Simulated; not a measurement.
# Angle-resolved view of bilayer T-MgI2, part 2 of 3

Aim: the bands that angle-resolved photoemission would see on bilayer T-MgI2, and the vacuum level.

DFT, PBEsol, plane-wave PAW, default files, scalar-relativistic (the session's first sound run).

So far, gap on the k-mesh (eV): step 2 (the crystal that the slab is cut from) 3.44.

### Step 4. Layer-resolved bands, DOS and potential

This is the main run. States are solved along the surface zone's path and weighed by where they lie along the normal, since photoemission sees the top layers.

input.yaml

```yaml
crystal:
  lattice:
    - [4.1400000002, 0.0, 0.0]
    - [-2.0700000001, 3.5853451718, 0.0]
    - [0.0, 0.0, 25.32]
  atoms:
    - { symbol: I, position: [0.3333333333, 0.6666666667, 0.6928535988] }
    - { symbol: Mg, position: [0.0, 0.0, 0.6277440155] }
    - { symbol: I, position: [0.6666666667, 0.3333333333, 0.5628321555] }
    - { symbol: I, position: [0.3333333333, 0.6666666667, 0.4371678445] }
    - { symbol: Mg, position: [0.0, 0.0, 0.3722559845] }
    - { symbol: I, position: [0.6666666667, 0.3333333333, 0.3071464012] }
kpoints:
  mp_grid: { grid: [6, 6, 1] }
scf:
  occupations: { method: fermi_dirac, width: 0.02 }
  n_extra_bands: 12
hamiltonian:
  xc: pbesol
  pseudopotentials: { kind: paw }
output:
  forces: true
  write_potential: true
  volumetric_format: []
  efg: { contact_densities: true }
  dos:
    projected: true
    de: 0.05
    e_range: [-30, 12]
    method: { smearing: { sigma: 0.12, scheme: gaussian } }
  eigenstates:
    kpoints:
      - [0.33333333, 0.33333333, 0.0]
      - [0.31666667, 0.31666667, 0.0]
      - [0.3, 0.3, 0.0]
      - [0.28333333, 0.28333333, 0.0]
      - [0.26666667, 0.26666667, 0.0]
      - [0.25, 0.25, 0.0]
      # [... 40 more points ...]
      - [0.36666667, 0.26666667, 0.0]
      - [0.35, 0.3, 0.0]
    e_range: [-8.0, 6.0]
    unfold:
      supercell_matrix: [[1, 0, 0], [0, 1, 0], [0, 0, 1]]
      layers:
        axis: 3
        edges: [0.149169, 0.404712, 0.404812, 0.595188, 0.595288, 0.850831]
```

Command:

```bash
> dft run input.yaml --threads 4 --pin off --max-ram 10240MiB --backend cpu --events-out ev --progress --plain --runs-dir out
```

Numbers of over 12 decimals in the logs are rounded to 6 here.

The log of the run:

```text
[...]
Crystal: 6 atoms, lattice volume = 375.833 Å³
Basis set: ecut = 420 eV, 7225 PW (Γ), exchange–correlation on 60×60×360 points (8 copies of the dense FFT grid, shifted against one another)
Bands: 56, of which v1, the nominal top of the filled ones, is band 44 counted from 1 (43 counted from 0)
Symmetry: 12 space group operations
[...]
k-points: 7 of 36
[...]
SCF iter   1: F=—  HF=-33559.597219 eV  |F-HF|=—  |Δ(HF+E_count)|=         —  Δρ=1.61e-3  dr2=1.39e-2  ethr=1.77e-3  ⟨swp⟩=14.9  Hψ=2246  notcnv=0  defer=3
[...]
SCF iter   8: F=-33559.595013 eV  HF=-33559.595013 eV  |F-HF|=7.36e-9  |Δ(HF+E_count)|=   3.94e-8  Δρ=5.66e-7  dr2=2.12e-9  ethr=3.20e-11  ⟨swp⟩=11.1  Hψ=2446  notcnv=0
SCF 1 converged in 8 iterations: F = -33559.595013 eV  dr2 = 2.12e-9
[...]
SCF converged after 8 iterations
an eigenvalue changed by more than its tolerance at an iteration that met the thresholds in force, so the SCF went on 1 time: the last check found none over its tolerance
Free energy (F): -33559.595013 eV
[...]
Internal energy: -33559.595013 eV  (E = F + TS)
E sigma→0 (E₀):  -33559.595013 eV
Fermi energy:    1.480848 eV
[...]
--- Forces (eV/Å), atoms counted from 1 ---
  atom   1  I      0.00000000     0.00000000     0.08319974
  atom   2  Mg     0.00000000    -0.00000000     0.03772895
  atom   3  I      0.00000000    -0.00000000     0.04227496
  atom   4  I      0.00000000     0.00000000    -0.04227496
  atom   5  Mg    -0.00000000     0.00000000    -0.03772895
  atom   6  I     -0.00000000    -0.00000000    -0.08319974
  max |Σ_I F_I| component: 1.39e-17 eV/Å
[...]
atom   1  I  V_zz =    -5.830325   η = 0.0000   by run symmetry: allowed
            electrostatic potential = -8880.957109 V   contact ρ = 1601676.783187 e/Å³
  atom   2  Mg V_zz =    +0.023336   η = 0.0000   by run symmetry: allowed
            electrostatic potential = -1094.003792 V   contact ρ = 7762.446335 e/Å³
  atom   3  I  V_zz =    -6.135258   η = 0.0000   by run symmetry: allowed
            electrostatic potential = -8880.921011 V   contact ρ = 1601679.002524 e/Å³
  atom   4  I  V_zz =    -6.135258   η = 0.0000   by run symmetry: allowed
            electrostatic potential = -8880.921011 V   contact ρ = 1601679.002524 e/Å³
  atom   5  Mg V_zz =    +0.023336   η = 0.0000   by run symmetry: allowed
            electrostatic potential = -1094.003792 V   contact ρ = 7762.446335 e/Å³
  atom   6  I  V_zz =    -5.830325   η = 0.0000   by run symmetry: allowed
            electrostatic potential = -8880.957109 V   contact ρ = 1601676.783187 e/Å³
--- Band table (eV; the first three rows and the last of 7) ---
  k-point 0: bands = [... 40 lower, -0.4055, -0.4055, -0.3240, -0.3240, 3.6076, 4.1518, 4.4160, 4.5016, ... 8 higher]
  k-point 1: bands = [... 40 lower, -0.9194, -0.5182, -0.3803, -0.3733, 4.3425, 4.5007, 5.0873, 5.2609, ... 8 higher]
  k-point 2: bands = [... 40 lower, -0.9697, -0.7926, -0.6955, -0.5984, 3.6079, 3.8477, 4.8785, 5.2485, ... 8 higher]
  k-point 6: bands = [... 40 lower, -1.3819, -1.3819, -0.8420, -0.8420, 3.8073, 4.4855, 5.8102, 5.8102, ... 8 higher]
```

The job ended after 8.9 s (4 threads of Intel Xeon Platinum 8488C (Sapphire Rapids), shared host; peak memory 1.1 GiB; 33 s of CPU time).

This step gave:

| Quantity | Value |
| --- | --- |
| free energy | -33559.5950 eV |

A(k,E), total over k along the path and E. Zero: valence-band maximum.

Values in eV⁻¹, 12 rows by 16 columns, each cell a mean:
```
2.6 3.0 4.3 4.6 4.0 4.4 4.8 4.7 4.5 4.0 3.0 2.2 1.8 2.5 4.0 2.9
0.9 1.0 1.3 2.0 3.3 2.9 1.4 2.1 2.7 2.1 2.4 2.7 3.0 2.8 1.3 0.8
1.6 1.6 1.7 1.5 1.5 2.0 2.9 2.5 1.7 1.7 1.5 0.8 0.6 1.0 1.6 1.6
0.1 0.1 0.1 0.1 0.1 0.1 0.4 0.2 0.1 0.1 0.5 1.3 1.6 0.9 0.2 0.1
0.0 0.1 0.1 0.1 0.1 0.1 0.1 0.1 0.1 0.1 0.1 0.1 0.1 0.1 0.1 0.0
0.1 0.1 0.1 0.1 0.1 0.2 0.2 0.2 0.2 0.1 0.1 0.1 0.1 0.1 0.1 0.1
0.8 1.0 1.4 1.8 3.0 4.5 6.3 5.5 3.3 2.6 2.1 1.4 1.1 0.9 0.8 0.8
2.9 3.2 3.7 4.1 4.5 4.0 2.2 3.1 4.9 4.1 3.9 4.6 4.9 4.5 3.4 2.9
3.7 3.5 3.0 2.9 1.4 0.4 0.3 0.3 0.8 2.1 2.1 1.5 1.2 1.9 3.4 3.8
3.1 2.8 2.4 1.8 1.6 1.6 1.6 1.6 1.6 1.7 2.4 2.9 2.9 2.9 2.9 3.1
0.2 0.2 0.1 0.1 0.1 0.1 0.1 0.1 0.1 0.1 0.1 0.3 0.5 0.4 0.2 0.2
0.0 0.0 0.0 0.0 0.0 0.0 0.0 0.0 0.0 0.0 0.0 0.0 0.1 0.1 0.0 0.0
```
Columns: k along the path (Å⁻¹) from 0 to 2.39; rows upwards: E (eV) from -5.89 to 7.14.

A(k,E), top over k along the path and E. Zero: valence-band maximum.

Values in eV⁻¹, 12 rows by 16 columns, each cell a mean:
```
0.93 1.00 1.42 1.47 1.22 1.40 1.54 1.50 1.43 1.32 1.03 0.76 0.61 0.86 1.39 1.03
0.31 0.37 0.47 0.72 1.12 0.93 0.44 0.67 0.90 0.69 0.79 0.90 1.01 0.93 0.40 0.28
0.56 0.57 0.58 0.53 0.50 0.66 0.92 0.80 0.58 0.58 0.52 0.26 0.17 0.35 0.58 0.56
0.05 0.04 0.03 0.03 0.03 0.05 0.12 0.07 0.03 0.04 0.16 0.46 0.56 0.33 0.06 0.05
0.02 0.02 0.02 0.02 0.02 0.03 0.03 0.03 0.02 0.02 0.02 0.03 0.03 0.02 0.02 0.02
0.02 0.02 0.03 0.03 0.04 0.05 0.06 0.06 0.05 0.04 0.03 0.03 0.03 0.03 0.02 0.02
0.23 0.27 0.39 0.49 0.84 1.31 1.85 1.60 0.94 0.75 0.60 0.39 0.30 0.24 0.22 0.22
0.91 1.02 1.14 1.24 1.38 1.18 0.63 0.89 1.45 1.24 1.20 1.42 1.52 1.43 1.07 0.91
1.17 1.06 0.96 0.90 0.42 0.13 0.11 0.12 0.24 0.64 0.67 0.45 0.37 0.55 1.01 1.18
0.88 0.82 0.70 0.56 0.52 0.52 0.53 0.53 0.52 0.54 0.71 0.88 0.88 0.90 0.86 0.87
0.05 0.05 0.04 0.03 0.03 0.03 0.03 0.03 0.03 0.03 0.04 0.08 0.15 0.12 0.07 0.05
0.01 0.01 0.01 0.01 0.01 0.01 0.01 0.01 0.01 0.01 0.01 0.01 0.02 0.02 0.01 0.01
```
Columns: k along the path (Å⁻¹) from 0 to 2.39; rows upwards: E (eV) from -5.89 to 7.14.

A(k,E), middle over k along the path and E. Zero: valence-band maximum.

Ten even steps from '_' (0.01 eV⁻¹) to '@' (4.44 eV⁻¹), each cell a mean:
```
....::--====--::::::::::::::::::::::::::............::::::..
..........::----..................................::::::....
________........::::__________....................::::______
____________........::::....::::..____....::::::::..________
____..........____......::............________________..____
______________________......__________................______
____________________________________________________________
____________________________________________________________
____________________________________________________________
____________________________________________________________
____________________________________________________________
__________________....::::::......__________________________
::::::::::::--==++**##@@@@@@%%**========----::::::::::::::::
::::::::::--==----====::..::--==++====--------==------::::::
....::------::::--::..________..::::::::::----------::::....
------::::..::::__________________::..........____..----::--
====--::::--::....________________..::::::............::====
::::----::::..........................::::::::....::::::::::
__________________________________________..::::::....______
____________________________________________________________
____________________________________________________________
____________________________________________________________
```
Columns: k along the path (Å⁻¹) from 0 to 2.39; rows upwards: E (eV) from -5.89 to 7.14.

Peaks of A(k,E) at the labelled points: for each region the eleven nearest the zero at most, each over 6 % of that point's highest, and the highest may be left out; weight and spread sum the levels within three half widths or 0.3 eV, so near peaks share levels. Peaks of the spectral function, the first 40 of 97 rows:

```
point  weight on  E (eV)  A (1/eV)  weight near the peak  rms spread of levels (eV)
    K      total   -3.34     4.383                     2                      0.085
    K      total    -3.2     4.586                     2                      0.085
    K      total   -2.78     7.217                     2                          0
    K      total   -2.44     7.442                     3                      0.131
    K      total   -2.16      4.58                     4                      0.228
    K      total    -1.9     3.989                     2                      0.136
    K      total   -1.06     6.719                     2                          0
    K      total   -0.52     6.642                     2                          0
    K      total    4.12     3.273                     1                          0
    K      total     4.8     3.307                     1                          0
    K      total    6.12     6.438                     2                          0
    K        top   -3.34     1.236                 0.603                      0.084
    K        top    -3.2     1.454                 0.603                      0.084
    K        top   -2.78     1.821                 0.478                          0
    K        top   -2.44     2.651                 1.052                      0.127
    K        top   -2.16     1.441                 1.308                      0.218
    K        top    -1.9     1.077                 0.568                      0.136
    K        top   -1.06     2.309                 0.694                          0
    K        top   -0.52     1.862                 0.556                          0
    K        top    4.12     1.087                 0.331                          0
    K        top     4.8     1.263                 0.384                          0
    K        top    6.12     2.233                 0.694                          0
    K     middle   -3.34     1.908                 0.792                      0.083
    K     middle    -3.2     1.675                 0.792                      0.083
    K     middle    -2.8     3.574                 1.042                          0
    K     middle   -2.44     2.138                 0.894                      0.137
    K     middle   -2.16     1.696                 1.383                      0.235
    K     middle   -1.88     1.834                 0.863                      0.135
    K     middle   -1.06     2.097                 0.611                          0
    K     middle   -0.52     2.915                 0.887                          0
    K     middle    4.12     1.098                 0.338                          0
    K     middle     4.8     0.779                 0.232                          0
    K     middle    6.12     1.965                 0.611                          0
    Γ      total   -3.46     3.292                     1                          0
    Γ      total   -2.82     3.295                     1                          0
    Γ      total   -1.08     3.598                     1                          0
    Γ      total   -0.32     11.52                     7                      0.143
    Γ      total   -0.08     14.86                     7                       0.12
    Γ      total    3.92      3.41                     1                          0
    Γ      total    4.48     4.006                     2                      0.132
```

The DOS has structure finer than the step of the table below, so its rows give means over 1 eV, whole bins alone (the curve runs from -13.9 to 6.88 eV). Peaks (eV: height): total -11.2: 16.2, -3.0: 7.36, -0.5: 13.7, 6.1: 9.85; I 5p -2.9: 6.24, -1.9: 6.70, -0.5: 13.5; I 5s -11.2: 16.0; Mg 3s -11.6: 0.412, -3.4: 1.62, 4.3: 2.27, 4.8: 2.47; Mg 3p* 6.1: 9.52.

* holds the states left over by the projection beside any projected weight of its own. Table of DOS by E, zero at the valence-band maximum; means over each step; values in states/eV/cell:

```csv
E (eV),total,I 5p,I 5s,Mg 3s,Mg 3p*
-13,0,0,0,0,0
-12,2.08,0.0242,1.83,0.226,0.00166
-11,5.92,0.0374,5.79,0.0738,0.00985
-10,0,0,0,0,0
-9,0,0,0,0,0
-8,0,0,0,0,0
-7,0,0,0,0,0
-6,0,0,0,0,0
-5,0,0,0,0,0
-4,0.706,0.530,0.0109,0.160,0.00426
-3,5.70,4.75,0.154,0.709,0.0814
-2,4.70,4.48,0.0206,0.0613,0.135
-1,8.83,8.58,0.0202,0.0374,0.186
0,4.07,4.02,0.00387,0.00352,0.0487
1,0,0,0,0,0
2,0,0,0,0,0
3,0.0367,0.00756,4.6e-4,0.0212,0.00751
4,2.38,0.535,0.0412,1.21,0.591
5,2.78,0.399,0.0753,0.814,1.49
6,6.44,0.172,0.0176,0.197,6.05
```

Sums over each group's atoms; a table of it gives point samples, which can step over narrow peaks. DOS of the group against E, zero at the valence-band maximum; 7 of 8 lines; values in states/eV:

| E (eV) | other layers: I 5p | layer 1: I 5p | layer 3: I 5p | other layers: I 5s | layer 3: I 5s | layer 1: I 5s | layer 2: Mg 3s |
| --- | --- | --- | --- | --- | --- | --- | --- |
| -13 | 0 | 0 | 0 | 0 | 0 | 0 | 0 |
| -12 | 0.00788 | 0.00345 | 0.00443 | 0.687 | 0.419 | 0.267 | 0.132 |
| -11 | 0.0104 | 0.00447 | 0.00595 | 2.89 | 1.25 | 1.65 | 0.0181 |
| -10 | 0 | 0 | 0 | 0 | 0 | 0 | 0 |
| -9 | 0 | 0 | 0 | 0 | 0 | 0 | 0 |
| -8 | 0 | 0 | 0 | 0 | 0 | 0 | 0 |
| -7 | 0 | 0 | 0 | 0 | 0 | 0 | 0 |
| -6 | 0 | 0 | 0 | 0 | 0 | 0 | 0 |
| -5 | 0 | 0 | 0 | 0 | 0 | 0 | 0 |
| -4 | 0.0363 | 0.0155 | 0.0208 | 4.0e-4 | 1.6e-4 | 2.3e-4 | 0.0111 |
| -3 | 2.74 | 1.30 | 1.44 | 0.109 | 0.0546 | 0.0543 | 0.370 |
| -2 | 2.63 | 1.40 | 1.23 | 0.00576 | 0.00134 | 0.00442 | 0.0432 |
| -1 | 4.41 | 2.62 | 1.79 | 0.0136 | 0.00625 | 0.00732 | 0.0243 |
| 0 | 1.83 | 0.838 | 0.989 | 0.00241 | 0.00210 | 3.2e-4 | 0.00153 |
| 1 | 0 | 0 | 0 | 0 | 0 | 0 | 0 |
| 2 | 0 | 0 | 0 | 0 | 0 | 0 | 0 |
| 3 | 0 | 0 | 0 | 0 | 0 | 0 | 0 |
| 4 | 0.238 | 0.127 | 0.111 | 0.0291 | 0.0154 | 0.0138 | 0.551 |
| 5 | 0.191 | 0.0965 | 0.0941 | 0.0326 | 0.0160 | 0.0166 | 0.371 |
| 6 | 0.0896 | 0.0491 | 0.0405 | 0.00606 | 0.00313 | 0.00292 | 0.0733 |

This run's widths, added to any smearing of the DOS itself: Gaussian 0.45 eV, Lorentzian 0.1 eV plus 0.08 an eV of depth. The intensity by binding energy, zero at the valence-band maximum; values in % of the maximum within 13 eV:

| binding energy (eV) | 21.2 eV | 100 eV | 150 eV | 1486.7 eV | 8047.8 eV |
| --- | --- | --- | --- | --- | --- |
| -1.0 | 1.70 | 0.992 | 1.33 | 1.83 | 1.80 |
| -0.5 | 4.78 | 2.31 | 3.28 | 4.92 | 4.69 |
| 0.0 | 40.3 | 17.1 | 25.3 | 40.5 | 37.8 |
| 0.5 | 96.7 | 41.1 | 60.9 | 96.8 | 90.1 |
| 1.0 | 84.7 | 37.8 | 54.9 | 84.4 | 78.5 |
| 1.5 | 61.1 | 28.0 | 40.2 | 61.3 | 57.2 |
| 2.0 | 48.2 | 23.0 | 32.5 | 48.7 | 45.5 |
| 2.5 | 38.8 | 21.0 | 28.4 | 40.2 | 38.0 |
| 3.0 | 44.7 | 31.0 | 38.7 | 48.0 | 45.8 |
| 3.5 | 28.8 | 23.9 | 28.2 | 31.7 | 30.0 |
| 4.0 | 8.01 | 6.92 | 8.12 | 9.00 | 8.68 |
| 4.5 | 2.57 | 2.53 | 2.95 | 3.13 | 3.25 |
| 5.0 | 1.37 | 1.72 | 1.95 | 1.90 | 2.15 |
| 5.5 | 0.885 | 1.51 | 1.66 | 1.46 | 1.80 |
| 6.0 | 0.630 | 1.51 | 1.62 | 1.29 | 1.73 |
| 6.5 | 0.475 | 1.65 | 1.73 | 1.27 | 1.81 |
| 7.0 | 0.372 | 1.91 | 1.97 | 1.34 | 2.04 |
| 7.5 | 0.301 | 2.32 | 2.38 | 1.53 | 2.43 |
| 8.0 | 0.248 | 2.98 | 3.02 | 1.87 | 3.06 |
| 8.5 | 0.209 | 4.03 | 4.06 | 2.44 | 4.10 |
| 9.0 | 0.178 | 5.84 | 5.87 | 3.45 | 5.89 |
| 9.5 | 0.154 | 9.31 | 9.33 | 5.41 | 9.35 |
| 10.0 | 0.135 | 17.1 | 17.1 | 9.84 | 17.1 |
| 10.5 | - | 38.5 | 38.5 | 22.0 | 38.5 |
| 11.0 | - | 84.2 | 84.2 | 48.0 | 84.2 |
| 11.5 | - | 94.0 | 94.0 | 53.7 | 93.9 |
| 12.0 | - | 53.7 | 53.7 | 30.7 | 53.5 |
| 12.5 | - | 24.5 | 24.5 | 14.0 | 24.3 |
| 13.0 | - | 12.2 | 12.2 | 6.98 | 12.1 |
| 13.5 | - | 7.11 | 7.12 | 4.10 | 7.10 |

Maxima picked by a test of local sharpness, so broad peaks and shoulders can be missing; peaks within 0.45 eV of a curve's cut are left out. Valence peaks, by row:

| photon energy (eV) | binding energy (eV) | height (% of the maximum within 13 eV) | main shell | its share (%) |
| --- | --- | --- | --- | --- |
| 21.2 | 2.945 | 45.01 | I 5p | 99.18 |
| 21.2 | 0.5952 | 100 | I 5p | 99.97 |
| 100 | 11.3 | 100 | I 5s | 97.99 |
| 100 | 3.095 | 31.74 | I 5p | 54.42 |
| 100 | 0.6452 | 42.96 | I 5p | 94.38 |
| 150 | 11.3 | 100 | I 5s | 98.21 |
| 150 | 3.045 | 38.99 | I 5p | 68.68 |
| 150 | 0.6452 | 63.31 | I 5p | 96.87 |
| 1487 | 11.3 | 57.09 | I 5s | 98.72 |
| 1487 | 2.945 | 48.2 | I 5p | 92.45 |
| 1487 | 0.5952 | 100 | I 5p | 99.51 |
| 8048 | 11.3 | 100 | I 5s | 99.46 |
| 8048 | 2.945 | 45.98 | I 5p | 90 |
| 8048 | 0.5952 | 93.05 | I 5p | 99.24 |

The planar mean, electrostatic potential oscillates, so the rows of the table below give means over windows of 1 Å about each position, cut where the curve ends. Its maxima inside the range that stand out by 2 % of the span (Å: eV): 8.7: -0.851, 10.1: -0.918, 12.7: 5.49, 15.2: -0.918, 16.6: -0.851. Its minima: 8.3: -1.54, 9.4: -4.59, 10.6: -1.59, 14.8: -1.59, 15.9: -4.59, 17.0: -1.54.

From the valence-band maximum. The planar mean, electrostatic potential by z; means over each step:

```
z (Å)  planar mean, electrostatic potential (eV)
    0                                       6.41
    1                                       6.41
    2                                       6.41
    3                                       6.41
    4                                       6.40
    5                                       6.39
    6                                       6.01
    7                                       1.95
    8                                     -0.731
    9                                      -2.43
   10                                      -2.04
   11                                     -0.579
   12                                       2.70
   13                                       4.33
   14                                    -0.0594
   15                                      -1.34
   16                                      -3.20
   17                                      -1.05
   18                                      0.550
   19                                       5.36
   20                                       6.35
   21                                       6.40
   22                                       6.41
   23                                       6.41
   24                                       6.41
   25                                       6.41
```

Shapes are the site's partial DOS without matrix elements, which overweights lines from ligand s bands. Table of intensity, Mg L2,3 by emission energy less the core level's binding energy, zero at the valence-band maximum; read off at these points:

| emission energy less the core level's binding energy (eV) | intensity, Mg L2,3 (% of the unpolarised maximum) |
| --- | --- |
| -13.50 | 2.36 |
| -13.00 | 4.68 |
| -12.50 | 10.5 |
| -12.00 | 19.0 |
| -11.72 | 21.4 |
| -11.50 | 20.5 |
| -11.00 | 12.9 |
| -10.50 | 5.93 |
| -10.00 | 2.87 |
| -9.50 | 1.70 |
| -9.00 | 1.18 |
| -8.50 | 0.916 |
| -8.00 | 0.784 |
| -7.50 | 0.734 |
| -7.00 | 0.752 |
| -6.50 | 0.846 |
| -6.00 | 1.06 |
| -5.50 | 1.50 |
| -5.00 | 2.62 |
| -4.50 | 7.41 |
| -4.00 | 33.8 |
| -3.50 | 89.6 |
| -3.32 | 99.5 |
| -3.00 | 85.2 |
| -2.50 | 34.0 |
| -2.00 | 14.5 |
| -1.50 | 9.51 |
| -1.00 | 7.17 |
| -0.50 | 4.33 |
| 0.00 | 1.49 |
| 0.50 | 0.608 |
| 1.00 | 0.407 |

Recipe: projected DOS times atomic cross section and asymmetry factor (linear light, 0° from the polarisation), occupied states only, Fermi edge at 20 K, a Lorentzian width of 0.1 eV growing by 0.08 eV per eV of binding energy, and a resolution of 0.45 eV. Each atom is damped by exp[−depth/(λ cos θ)], θ = 30° from the normal, λ from the universal curve. Curves are cut 10 eV under the photon energy, above any shell that the free atom's threshold puts out of reach, or at the lower edge of the window: 10.2 eV at 21.2 eV, 13.9 eV at 100 eV, 13.9 eV at 150 eV, 13.9 eV at 1486.7 eV and 13.9 eV at 8047.8 eV. A star in tables and legends marks shells that hold the states left over by the projection (1.5 % of the filled ones), a stand-in for orbitals that the files don't project on. Matrix elements of the solid and inelastic losses aren't modelled, nor non-dipole terms, which matter above 3 keV.

Share of each shell in the spectrum's area (%), by photon energy:

| shell | 21.2 eV | 100 eV | 150 eV | 1486.7 eV | 8047.8 eV |
| --- | --- | --- | --- | --- | --- |
| I 5s | 0.0 | 62.4 | 54.6 | 32.2 | 47.6 |
| I 5p | 99.7 | 30.4 | 40.2 | 66.8 | 51.9 |
| Mg 3s | 0.3 | 6.2 | 4.5 | 1.0 | 0.4 |

(Continued in part 3 of 3.)

[Logs are printed without paths, hosts, clocks, repeated set-up lines and the standing remarks that a program may print on its own settings, such as how far it seeks lower states.]

[Hosts, paths, dates, database ids (printed as entryN), source tags and the programs' standing remarks are cut or masked in the printed files.]

[Maps of the electrostatic potential energy from the program leave out the sawtooth potential of an applied field or a dipole correction, so their vacuum need not be flat; work functions include it.]
